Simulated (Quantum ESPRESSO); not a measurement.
# Angle-resolved view of bilayer T-SnS2, part 5 of 12

Aim: the bands that angle-resolved photoemission would see on bilayer T-SnS2, and the vacuum level.

Quantum ESPRESSO 7.5; DFT, PBEsol, plane waves, ultrasoft GBRV pseudopotentials, scalar-relativistic (the session's first sound run).

So far. Step 2 (The crystal that the slab is cut from): At this level the gap is 1.33 eV on the k-mesh of the self-consistent run, which can miss the band edges. Step 5 (Planar potential and vacuum level): The two faces' values are one reading in the middle of a slightly sloping vacuum; the faces differ by about 0.06 eV.

## Step 6: Projected DOS and spectra (continued)

Shapes are the site's partial DOS without matrix elements, which overweights lines from ligand s bands. Emission peaks, by row:

```tsv
line	energy (eV)	height (%)
S K-beta	-6.818	15.13
S K-beta	-5.568	13.91
S K-beta	-2.318	60.22
S K-beta	-0.5178	100
S K-beta, E along x	-6.818	19.73
S K-beta, E along x	-4.068	37.17
S K-beta, E along x	-2.318	60.69
S K-beta, E along x	-0.5178	88.34
S K-beta, E along y	-6.818	19.73
S K-beta, E along y	-4.068	37.17
S K-beta, E along y	-2.318	60.69
S K-beta, E along y	-0.5178	88.34
S K-beta, E along z	-5.518	21.06
S K-beta, E along z	-2.268	59.35
S K-beta, E along z	-0.5678	123.7
S L2,3	-11.17	100
S L2,3	-5.568	7.878
```

Recipe: projected DOS times atomic cross section and asymmetry factor (linear light, 54.7° from the polarisation), occupied states only, a Lorentzian width of 0.05 eV growing by 0 eV per eV of binding energy, and a resolution of 0.35 eV. Each atom is damped by exp[−depth/(λ cos θ)], θ = 0° from the normal, λ from the universal curve. Curves are cut 10 eV under the photon energy, above any shell that the free atom's threshold puts out of reach, or at the lower edge of the window: 10.1 eV at 21.2 eV, 21.3 eV at 150 eV, 21.3 eV at 900 eV, 21.3 eV at 1486.7 eV and 21.3 eV at 9251.7 eV. Matrix elements of the solid and inelastic losses aren't modelled, nor non-dipole terms, which matter above 3 keV.

Share of each shell in the spectrum's area (%), by photon energy:

```tsv
shell	21.2 eV	150 eV	900 eV	1486.7 eV	9251.7 eV
S 3s	0.0	19.3	7.1	8.3	21.5
S 3p	90.9	50.6	6.9	5.3	2.6
Sn 4d	0.0	27.0	83.7	83.0	57.4
Sn 5s	0.1	1.8	1.2	1.7	12.2
Sn 5p	9.0	1.2	1.2	1.7	6.3
```

Cross sections used, in Mb an electron:

```tsv
shell	21.2 eV	150 eV	900 eV	1486.7 eV	9251.7 eV
S 3s	-	0.067	0.0028	9.8e-4	1.0e-5
S 3p	1.1	0.071	0.0011	2.5e-4	5.0e-7
Sn 4d	-	0.036	0.013	0.0037	1.0e-5
Sn 5s	0.0091	0.020	0.0015	6.1e-4	1.8e-5
Sn 5p	0.64	0.0077	9.0e-4	3.7e-4	5.4e-6
```

## Step 7: Bands by layer

The bands are solved at chosen points on the fixed potential, and their plane-wave coefficients give each state's share by layer.

The input, bands.in:

```
&control
  calculation = 'bands'
  prefix = 'pes'
  outdir = './tmp'
  pseudo_dir = './pp'
  verbosity = 'high'
/
&system
  ibrav = 0
  nat = 6
  ntyp = 2
  ecutwfc = 40.0
  ecutrho = 200.0
  occupations = 'smearing'
  nbnd = 34
  smearing = 'fd'
  degauss = 0.00147
/
&electrons
  conv_thr = 6e-09
  mixing_beta = 0.3
  electron_maxstep = 120
  mixing_mode = 'local-TF'
  diago_full_acc = .true.
/
ATOMIC_SPECIES
S 32.0600 s_pbesol_v1.4.uspp.F.UPF
Sn 118.7100 sn_pbesol_v1.4.uspp.F.UPF
CELL_PARAMETERS angstrom
 3.624150320 0.000000000 0.000000000
 -1.812075160 3.138606250 0.000000000
 0.000000000 0.000000000 24.091538590
ATOMIC_POSITIONS crystal
S 0.333333330 0.666666670 0.677951530
Sn 0.666666670 0.333333330 0.616706850
S 0.000000000 0.000000000 0.555342440
S 0.666666670 0.333333330 0.444632440
Sn 0.333333330 0.666666670 0.383360250
S 0.000000000 0.000000000 0.322020940
K_POINTS crystal
48
 0.33333333 0.33333333 0.00000000 1
 0.31666667 0.31666667 0.00000000 1
 0.30000000 0.30000000 0.00000000 1
 0.28333333 0.28333333 0.00000000 1
 0.26666667 0.26666667 0.00000000 1
 0.25000000 0.25000000 0.00000000 1
 ! [... 40 more points ...]
 0.36666667 0.26666667 0.00000000 1
 0.35000000 0.30000000 0.00000000 1
```

Command:

```bash
OMP_NUM_THREADS=1 mpirun -n 8 pw.x -nk 8 -in bands.in > bands.out
```

The log of the run:

```text
[banner, memory and clock lines left out]
Program PWSCF v.7.5 starts

          URL

     Atomic positions and unit cell read from directory:
     ./tmp/pes.save/

     Message from routine setup:
     using ibrav=0 with symmetry is DISCOURAGED, use correct ibrav instead

     G-vector sticks info

     bravais-lattice index     =            0
     lattice parameter (alat)  =       6.8487  a.u.
     unit-cell volume          =    1849.2864 (a.u.)^3
     number of atoms/cell      =            6
     number of atomic types    =            2
     number of electrons       =        52.00
     number of Kohn-Sham states=           34
     kinetic-energy cutoff     =      40.0000  Ry
     charge density cutoff     =     200.0000  Ry
     Exchange-correlation= SLA  PW   PSX  PSC
                           (   1   4  10   8   0   0   0)

     celldm(1)=   6.848652  celldm(2)=   0.000000  celldm(3)=   0.000000
     celldm(4)=   0.000000  celldm(5)=   0.000000  celldm(6)=   0.000000

     crystal axes: (cart. coord. in units of alat)
               a(1) = (   1.000000   0.000000   0.000000 )
               a(2) = (  -0.500000   0.866025   0.000000 )
               a(3) = (   0.000000   0.000000   6.647500 )

     reciprocal axes: (cart. coord. in units 2 pi/alat)
               b(1) = (  1.000000  0.577350 -0.000000 )
               b(2) = (  0.000000  1.154701  0.000000 )
               b(3) = (  0.000000 -0.000000  0.150432 )

     PseudoPot. # 1 for S  read from file:
     ./pp/s_pbesol_v1.4.uspp.F.UPF
     Pseudo is Ultrasoft + core correction, Zval =  6.0
     Generated by new atomic code, or converted to UPF format
     Using radial grid of  907 points,  6 beta functions with:
                l(1) =   0
                l(2) =   0
                l(3) =   1
                l(4) =   1
                l(5) =   2
                l(6) =   2
     Q(r) pseudized with  8 coefficients,  rinner =    1.300   1.300   1.300
                                                       1.300   1.300

     PseudoPot. # 2 for Sn read from file:
     ./pp/sn_pbesol_v1.4.uspp.F.UPF
     Pseudo is Ultrasoft + core correction, Zval = 14.0
     Generated by new atomic code, or converted to UPF format
     Using radial grid of  891 points,  6 beta functions with:
                l(1) =   0
                l(2) =   0
                l(3) =   1
                l(4) =   1
                l(5) =   2
                l(6) =   2
     Q(r) pseudized with  8 coefficients,  rinner =    1.350   1.350   1.350
                                                       1.350   1.350

     atomic species   valence    mass     pseudopotential
     S                 6.00    32.06000     S ( 1.00)
     Sn               14.00   118.71000     Sn( 1.00)

      6 Sym. Ops. (no inversion) found

                                    s                        frac. trans.

      isym =  1     identity

 cryst.   s( 1) = (     1          0          0      )
                  (     0          1          0      )
                  (     0          0          1      )

 cart.    s( 1) = (  1.0000000 -0.0000000  0.0000000 )
                  (  0.0000000  1.0000000  0.0000000 )
                  (  0.0000000  0.0000000  1.0000000 )

      isym =  2     120 deg rotation - cryst. axis [0,0,1]

 cryst.   s( 2) = (     0          1          0      )
                  (    -1         -1          0      )
                  (     0          0          1      )

 cart.    s( 2) = ( -0.5000000 -0.8660254  0.0000000 )
                  (  0.8660254 -0.5000000  0.0000000 )
                  (  0.0000000  0.0000000  1.0000000 )

      isym =  3     120 deg rotation - cryst. axis [0,0,-1]

 cryst.   s( 3) = (    -1         -1          0      )
                  (     1          0          0      )
                  (     0          0          1      )

 cart.    s( 3) = ( -0.5000000  0.8660254  0.0000000 )
                  ( -0.8660254 -0.5000000  0.0000000 )
                  (  0.0000000  0.0000000  1.0000000 )

      isym =  4     inv. 180 deg rotation - cart. axis [1,0,0]

 cryst.   s( 4) = (    -1          0          0      )
                  (     1          1          0      )
                  (     0          0          1      )

 cart.    s( 4) = ( -1.0000000  0.0000000  0.0000000 )
                  (  0.0000000  1.0000000  0.0000000 )
                  (  0.0000000  0.0000000  1.0000000 )

      isym =  5     inv. 180 deg rotation - cryst. axis [0,1,0]

 cryst.   s( 5) = (     1          1          0      )
                  (     0         -1          0      )
                  (     0          0          1      )

 cart.    s( 5) = (  0.5000000  0.8660254  0.0000000 )
                  (  0.8660254 -0.5000000  0.0000000 )
                  (  0.0000000  0.0000000  1.0000000 )

      isym =  6     inv. 180 deg rotation - cryst. axis [1,1,0]

 cryst.   s( 6) = (     0         -1          0      )
                  (    -1          0          0      )
                  (     0          0          1      )

 cart.    s( 6) = (  0.5000000 -0.8660254  0.0000000 )
                  ( -0.8660254 -0.5000000  0.0000000 )
                  (  0.0000000  0.0000000  1.0000000 )

   Cartesian axes

     site n.     atom                  positions (alat units)
         1        S      tau(   1) = (  -0.0000000   0.5773503   4.5066827  )
         2        Sn     tau(   2) = (   0.5000000   0.2886751   4.0995587  )
         3        S      tau(   3) = (   0.0000000   0.0000000   3.6916388  )
         4        S      tau(   4) = (   0.5000000   0.2886751   2.9556941  )
         5        Sn     tau(   5) = (  -0.0000000   0.5773503   2.5483872  )
         6        S      tau(   6) = (   0.0000000   0.0000000   2.1406341  )

   Crystallographic axes

     site n.     atom                  positions (cryst. coord.)
         1        S      tau(   1) = (  0.3333333  0.6666667  0.6779515  )
         2        Sn     tau(   2) = (  0.6666667  0.3333333  0.6167068  )
         3        S      tau(   3) = (  0.0000000  0.0000000  0.5553424  )
         4        S      tau(   4) = (  0.6666667  0.3333333  0.4446324  )
         5        Sn     tau(   5) = (  0.3333333  0.6666667  0.3833603  )
         6        S      tau(   6) = (  0.0000000  0.0000000  0.3220209  )

     number of k points=    48  Fermi-Dirac smearing, width (Ry)=  0.0015
                       cart. coord. in units 2pi/alat
        k(    1) = (   0.3333333   0.5773503   0.0000000), wk =   0.0416667
        k(    2) = (   0.3166667   0.5484828   0.0000000), wk =   0.0416667
        k(    3) = (   0.3000000   0.5196152   0.0000000), wk =   0.0416667
        k(    4) = (   0.2833333   0.4907477   0.0000000), wk =   0.0416667
        k(    5) = (   0.2666667   0.4618802   0.0000000), wk =   0.0416667
        k(    6) = (   0.2500000   0.4330127   0.0000000), wk =   0.0416667
        k(    7) = (   0.2333333   0.4041452   0.0000000), wk =   0.0416667
        k(    8) = (   0.2166667   0.3752777   0.0000000), wk =   0.0416667
        k(    9) = (   0.2000000   0.3464102   0.0000000), wk =   0.0416667
        k(   10) = (   0.1833333   0.3175426   0.0000000), wk =   0.0416667
        k(   11) = (   0.1666667   0.2886751   0.0000000), wk =   0.0416667
        k(   12) = (   0.1500000   0.2598076   0.0000000), wk =   0.0416667
        k(   13) = (   0.1333333   0.2309401   0.0000000), wk =   0.0416667
        k(   14) = (   0.1166667   0.2020726   0.0000000), wk =   0.0416667
        k(   15) = (   0.1000000   0.1732051   0.0000000), wk =   0.0416667
        k(   16) = (   0.0833333   0.1443376   0.0000000), wk =   0.0416667
[...]
cryst. coord.
[...]
k(   41) = (   0.4666667   0.0666667   0.0000000), wk =   0.0416667
        k(   42) = (   0.4500000   0.1000000   0.0000000), wk =   0.0416667
        k(   43) = (   0.4333333   0.1333333   0.0000000), wk =   0.0416667
        k(   44) = (   0.4166667   0.1666667   0.0000000), wk =   0.0416667
        k(   45) = (   0.4000000   0.2000000   0.0000000), wk =   0.0416667
        k(   46) = (   0.3833333   0.2333333   0.0000000), wk =   0.0416667
        k(   47) = (   0.3666667   0.2666667   0.0000000), wk =   0.0416667
        k(   48) = (   0.3500000   0.3000000   0.0000000), wk =   0.0416667

     Dense  grid:    88501 G-vectors     FFT dimensions: (  32,  32, 216)

     Smooth grid:    63321 G-vectors     FFT dimensions: (  27,  27, 192)

     Dynamical RAM for                 wfc:       4.10 MB

     Dynamical RAM for     wfc (w. buffer):       4.10 MB

     Dynamical RAM for           str. fact:       2.70 MB

     Dynamical RAM for           local pot:       0.00 MB

     Dynamical RAM for          nlocal pot:      13.02 MB

     Dynamical RAM for                qrad:       2.27 MB

     Dynamical RAM for          rho,v,vnew:       9.11 MB

     Dynamical RAM for           G-vectors:       5.55 MB

     Dynamical RAM for          h,s,v(r/c):       0.21 MB

     Dynamical RAM for          <psi|beta>:       0.06 MB

     Dynamical RAM for                 psi:       8.20 MB

     Dynamical RAM for                hpsi:       8.20 MB

     Dynamical RAM for                spsi:       8.20 MB

     Dynamical RAM for      wfcinit/wfcrot:       8.22 MB

     Dynamical RAM for           addusdens:      33.25 MB

     The potential is recalculated from file :
     ./tmp/pes.save/charge-density

     negative rho (up, down):  5.197E-05 0.000E+00
     Starting wfcs are   34 randomized atomic wfcs

     Band Structure Calculation
     Davidson diagonalization with overlap

     Computing kpt #:     1  of     6 on this pool

     Computing kpt #:     2  of     6 on this pool

     Computing kpt #:     3  of     6 on this pool

     Computing kpt #:     4  of     6 on this pool

     Computing kpt #:     5  of     6 on this pool

     Computing kpt #:     6  of     6 on this pool

     ethr =  1.15E-11,  avg # of iterations = 69.3

     End of band structure calculation

          k = 0.3333 0.5774 0.0000 (  7905 PWs)   bands (ev):

   -21.0344 -21.0343 -20.9984 -20.9978 -20.9340 -20.9339 -20.9051 -20.8980
   -20.8979 -20.8685 -11.4779 -11.4508 -11.4190 -11.3834  -7.3724  -7.3349
    -4.2509  -4.1129  -4.0821  -3.8303  -3.5548  -3.5509  -1.4013  -1.0593
    -1.0429  -0.6220   2.3753   2.4687   5.4130   5.7003   5.7849   6.3665
     7.3537   7.4191

          k = 0.3167 0.5485 0.0000 (  7919 PWs)   bands (ev):

   -21.0419 -21.0266 -21.0057 -20.9903 -20.9387 -20.9298 -20.9046 -20.9027
   -20.8938 -20.8680 -11.5487 -11.5007 -11.3751 -11.3439  -7.3592  -7.3185
    -4.2989  -4.1421  -4.0094  -3.8801  -3.5504  -3.4173  -1.4391  -1.0552
    -1.0149  -0.6184   2.3713   2.4708   5.3908   5.6726   5.8331   6.3561
     7.3045   7.3775

          k = 0.3000 0.5196 0.0000 (  7915 PWs)   bands (ev):

   -21.0484 -21.0194 -21.0123 -20.9831 -20.9431 -20.9276 -20.9070 -20.9031
   -20.8916 -20.8666 -11.6695 -11.6013 -11.3270 -11.2875  -7.3158  -7.2651
    -4.3987  -4.1229  -3.9708  -3.9067  -3.4083  -3.2415  -1.5304  -1.0561
    -0.9415  -0.6060   2.3615   2.4842   5.3196   5.6692   5.9005   6.3322
     7.1852   7.2758

          k = 0.2833 0.4907 0.0000 (  7929 PWs)   bands (ev):

   -21.0537 -21.0176 -21.0128 -20.9765 -20.9469 -20.9271 -20.9108 -20.9010
   -20.8910 -20.8646 -11.8171 -11.7303 -11.2985 -11.2391  -7.2376  -7.1734
    -4.4727  -4.1678  -3.9129  -3.8239  -3.2199  -3.0452  -1.6313  -1.0857
    -0.8384  -0.5858   2.3534   2.5096   5.2348   5.6705   5.9665   6.3067
     7.0338   7.1425

          k = 0.2667 0.4619 0.0000 (  7913 PWs)   bands (ev):

[...]
6.8745   6.9967

          k = 0.2500 0.4330 0.0000 (  7911 PWs)   bands (ev):

[...]
6.7202   6.8496

          k = 0.2333 0.4041 0.0000 (  7911 PWs)   bands (ev):

[...]
6.5792   6.7073

          k = 0.2167 0.3753 0.0000 (  7911 PWs)   bands (ev):

[...]
6.4620   6.5776

          k = 0.2000 0.3464 0.0000 (  7915 PWs)   bands (ev):

[...]
6.3549   6.4953

          k = 0.1833 0.3175 0.0000 (  7891 PWs)   bands (ev):

[...]
6.2262   6.4690

          k = 0.1667 0.2887 0.0000 (  7893 PWs)   bands (ev):

[...]
6.1107   6.4451

          k = 0.1500 0.2598 0.0000 (  7867 PWs)   bands (ev):

[...]
6.0412   6.3913

          k = 0.1333 0.2309 0.0000 (  7877 PWs)   bands (ev):

[...]
6.0112   6.2881

          k = 0.1167 0.2021 0.0000 (  7851 PWs)   bands (ev):

[...]
5.9718   6.1337

          k = 0.1000 0.1732 0.0000 (  7845 PWs)   bands (ev):

[...]
k = 0.0833 0.1443 0.0000 (  7853 PWs)   bands (ev):

[...]
k = 0.4667 0.3464 0.0000 (  7940 PWs)   bands (ev):

[...]
6.1442   6.2901

          k = 0.4500 0.3753 0.0000 (  7904 PWs)   bands (ev):

[...]
6.1522   6.3928

          k = 0.4333 0.4041 0.0000 (  7899 PWs)   bands (ev):

[...]
6.0918   6.4928

          k = 0.4167 0.4330 0.0000 (  7915 PWs)   bands (ev):

[...]
6.1332   6.5901

          k = 0.4000 0.4619 0.0000 (  7909 PWs)   bands (ev):

[...]
6.4115   6.7495

          k = 0.3833 0.4907 0.0000 (  7917 PWs)   bands (ev):

[...]
6.7739   6.9858

          k = 0.3667 0.5196 0.0000 (  7915 PWs)   bands (ev):

   -21.0509 -21.0174 -21.0148 -20.9811 -20.9456 -20.9237 -20.9096 -20.9039
   -20.8877 -20.8673 -11.6191 -11.5635 -11.3547 -11.3169  -7.3320  -7.2918
    -4.3478  -4.2761  -3.9637  -3.8078  -3.4784  -3.1855  -1.4656  -1.1211
    -0.9183  -0.6128   2.3566   2.4356   5.4008   5.5861   5.8887   6.3218
     7.0931   7.2166

          k = 0.3500 0.5485 0.0000 (  7913 PWs)   bands (ev):

   -21.0425 -21.0260 -21.0063 -20.9898 -20.9395 -20.9289 -20.9047 -20.9034
   -20.8929 -20.8681 -11.5366 -11.4936 -11.3826 -11.3515  -7.3611  -7.3221
    -4.2686  -4.1998  -4.0102  -3.8348  -3.5933  -3.3925  -1.4270  -1.0861
    -0.9930  -0.6195   2.3713   2.4640   5.4057   5.6514   5.8381   6.3546
     7.2919   7.3688

     XML data file, pseudopotentials, collected wavefunctions

                                        0.00s GPU  (     411 calls)
```

It took 41 s on 8 MPI ranks of Arm Neoverse V2, shared host.

A(k,E), total over k along the path and E. Zero: valence-band maximum.

Ten even steps from '_' (0.0 eV⁻¹) to '@' (10.0 eV⁻¹), each cell a mean:
```
__........::--==----==******==--__________________::::....__
________________..::__________::::::::::--::::::::__________
____________________::..__..--..____________________________
______________________..::::________________________________
____......::::::----::......::--::..________________________
::::........__________......______..::..____________::::::::
______________________________________..::::....::::________
__________________________________________......____________
____________________________________________________________
__________........::----==--------::::::..__________________
..::----::....--++++++%%@@%%++::..::::----==========--::::..
==--......::====--::++--__::++**==::..............::::----==
____....::--::__..==::......::::--==--..____________________
______::::____..==..__________..::__::--====++**==--..______
__..::..__..::--..______________....____......__::--::::..__
--::::--::----____________________..::______________::----==
++==--::::..__________________________::::____________::==++
____....______________........__________..::--::::--::..____
______________..::..__________......________________________
__________..--::....................::..____________________
________::..__________________________..::..________________
::::::::__________________________________::----------::::::
```
Columns: k along the path (Å⁻¹) from 0 to 2.73; rows upwards: E (eV) from -7.12 to 5.54.

A(k,E), top over k along the path and E. Zero: valence-band maximum.

Values in eV⁻¹, 12 rows by 16 columns, each cell a mean:
```
0.26 0.35 0.44 0.66 0.95 0.89 1.22 1.00 0.63 0.48 0.49 0.45 0.40 0.48 0.33 0.21
0.01 0.01 0.02 0.02 0.05 0.37 0.47 0.53 0.27 0.04 0.04 0.11 0.17 0.03 0.01 0.01
0.44 0.49 0.51 0.51 0.53 0.50 0.36 0.48 0.51 0.40 0.05 0.01 0.01 0.02 0.30 0.45
0.03 0.04 0.03 0.02 0.02 0.03 0.21 0.08 0.02 0.16 0.51 0.52 0.41 0.49 0.27 0.03
0.01 0.01 0.02 0.02 0.03 0.03 0.04 0.04 0.03 0.03 0.03 0.06 0.15 0.03 0.02 0.01
0.28 0.41 0.45 0.44 0.91 1.21 2.04 1.50 0.71 0.65 0.70 0.77 0.80 0.65 0.38 0.31
0.80 0.60 0.62 1.04 0.73 1.18 0.49 0.92 1.33 0.93 0.38 0.29 0.25 0.35 0.61 0.70
0.05 0.41 0.45 0.40 0.85 0.09 0.03 0.04 0.39 0.47 0.89 1.02 1.09 0.84 0.38 0.05
1.15 0.66 0.77 0.64 0.05 0.01 0.01 0.01 0.02 0.37 0.34 0.04 0.03 0.20 0.69 1.04
0.35 0.46 0.19 0.02 0.11 0.27 0.33 0.30 0.21 0.03 0.22 0.51 0.47 0.50 0.50 0.45
0.01 0.02 0.10 0.54 0.47 0.32 0.29 0.31 0.39 0.54 0.30 0.02 0.03 0.02 0.02 0.01
0.37 0.50 0.46 0.03 0.01 0.01 0.01 0.01 0.01 0.01 0.24 0.56 0.56 0.58 0.49 0.34
```
Columns: k along the path (Å⁻¹) from 0 to 2.73; rows upwards: E (eV) from -7.12 to 5.54.

A(k,E), middle over k along the path and E. Zero: valence-band maximum.

Values in eV⁻¹, 12 rows by 16 columns, each cell a mean:
```
0.12 0.18 0.22 0.26 0.29 0.24 0.31 0.26 0.19 0.16 0.19 0.20 0.19 0.22 0.17 0.10
0.01 0.01 0.01 0.01 0.02 0.12 0.16 0.17 0.08 0.01 0.02 0.04 0.06 0.01 0.01 0.01
0.32 0.31 0.31 0.27 0.25 0.19 0.13 0.17 0.21 0.19 0.03 0.01 0.01 0.01 0.18 0.32
0.03 0.03 0.02 0.01 0.01 0.01 0.06 0.03 0.01 0.07 0.24 0.26 0.22 0.27 0.17 0.03
0.01 0.01 0.01 0.02 0.02 0.02 0.02 0.02 0.02 0.02 0.02 0.03 0.07 0.02 0.01 0.01
0.30 0.45 0.45 0.43 0.66 0.74 1.07 0.84 0.52 0.53 0.56 0.56 0.54 0.50 0.40 0.30
0.57 0.35 0.34 0.55 0.37 0.55 0.35 0.51 0.60 0.42 0.20 0.22 0.22 0.24 0.37 0.53
0.03 0.22 0.26 0.17 0.37 0.09 0.02 0.03 0.21 0.24 0.47 0.57 0.65 0.53 0.24 0.03
0.58 0.37 0.40 0.33 0.05 0.01 0.01 0.01 0.02 0.21 0.18 0.03 0.02 0.09 0.31 0.51
0.21 0.25 0.11 0.01 0.07 0.17 0.20 0.19 0.13 0.02 0.13 0.27 0.24 0.26 0.29 0.28
0.01 0.01 0.04 0.27 0.34 0.31 0.31 0.32 0.33 0.33 0.14 0.01 0.01 0.01 0.01 0.01
0.06 0.10 0.14 0.01 0.01 0.01 0.01 0.01 0.01 0.01 0.09 0.17 0.15 0.14 0.10 0.06
```
Columns: k along the path (Å⁻¹) from 0 to 2.73; rows upwards: E (eV) from -7.12 to 5.54.

[end of part 5 of 12]

[Logs are printed without paths, hosts, clocks, repeated set-up lines and the standing remarks that a program may print on its own settings, such as how far it seeks lower states.]

[Hosts, paths, dates, database ids (printed as entryN), source tags and the programs' standing remarks are cut or masked in the printed files.]

[Maps of the electrostatic potential energy from the unnamed code leave out the sawtooth potential of an applied field or a dipole correction, so their vacuum need not be flat; work functions include it.]
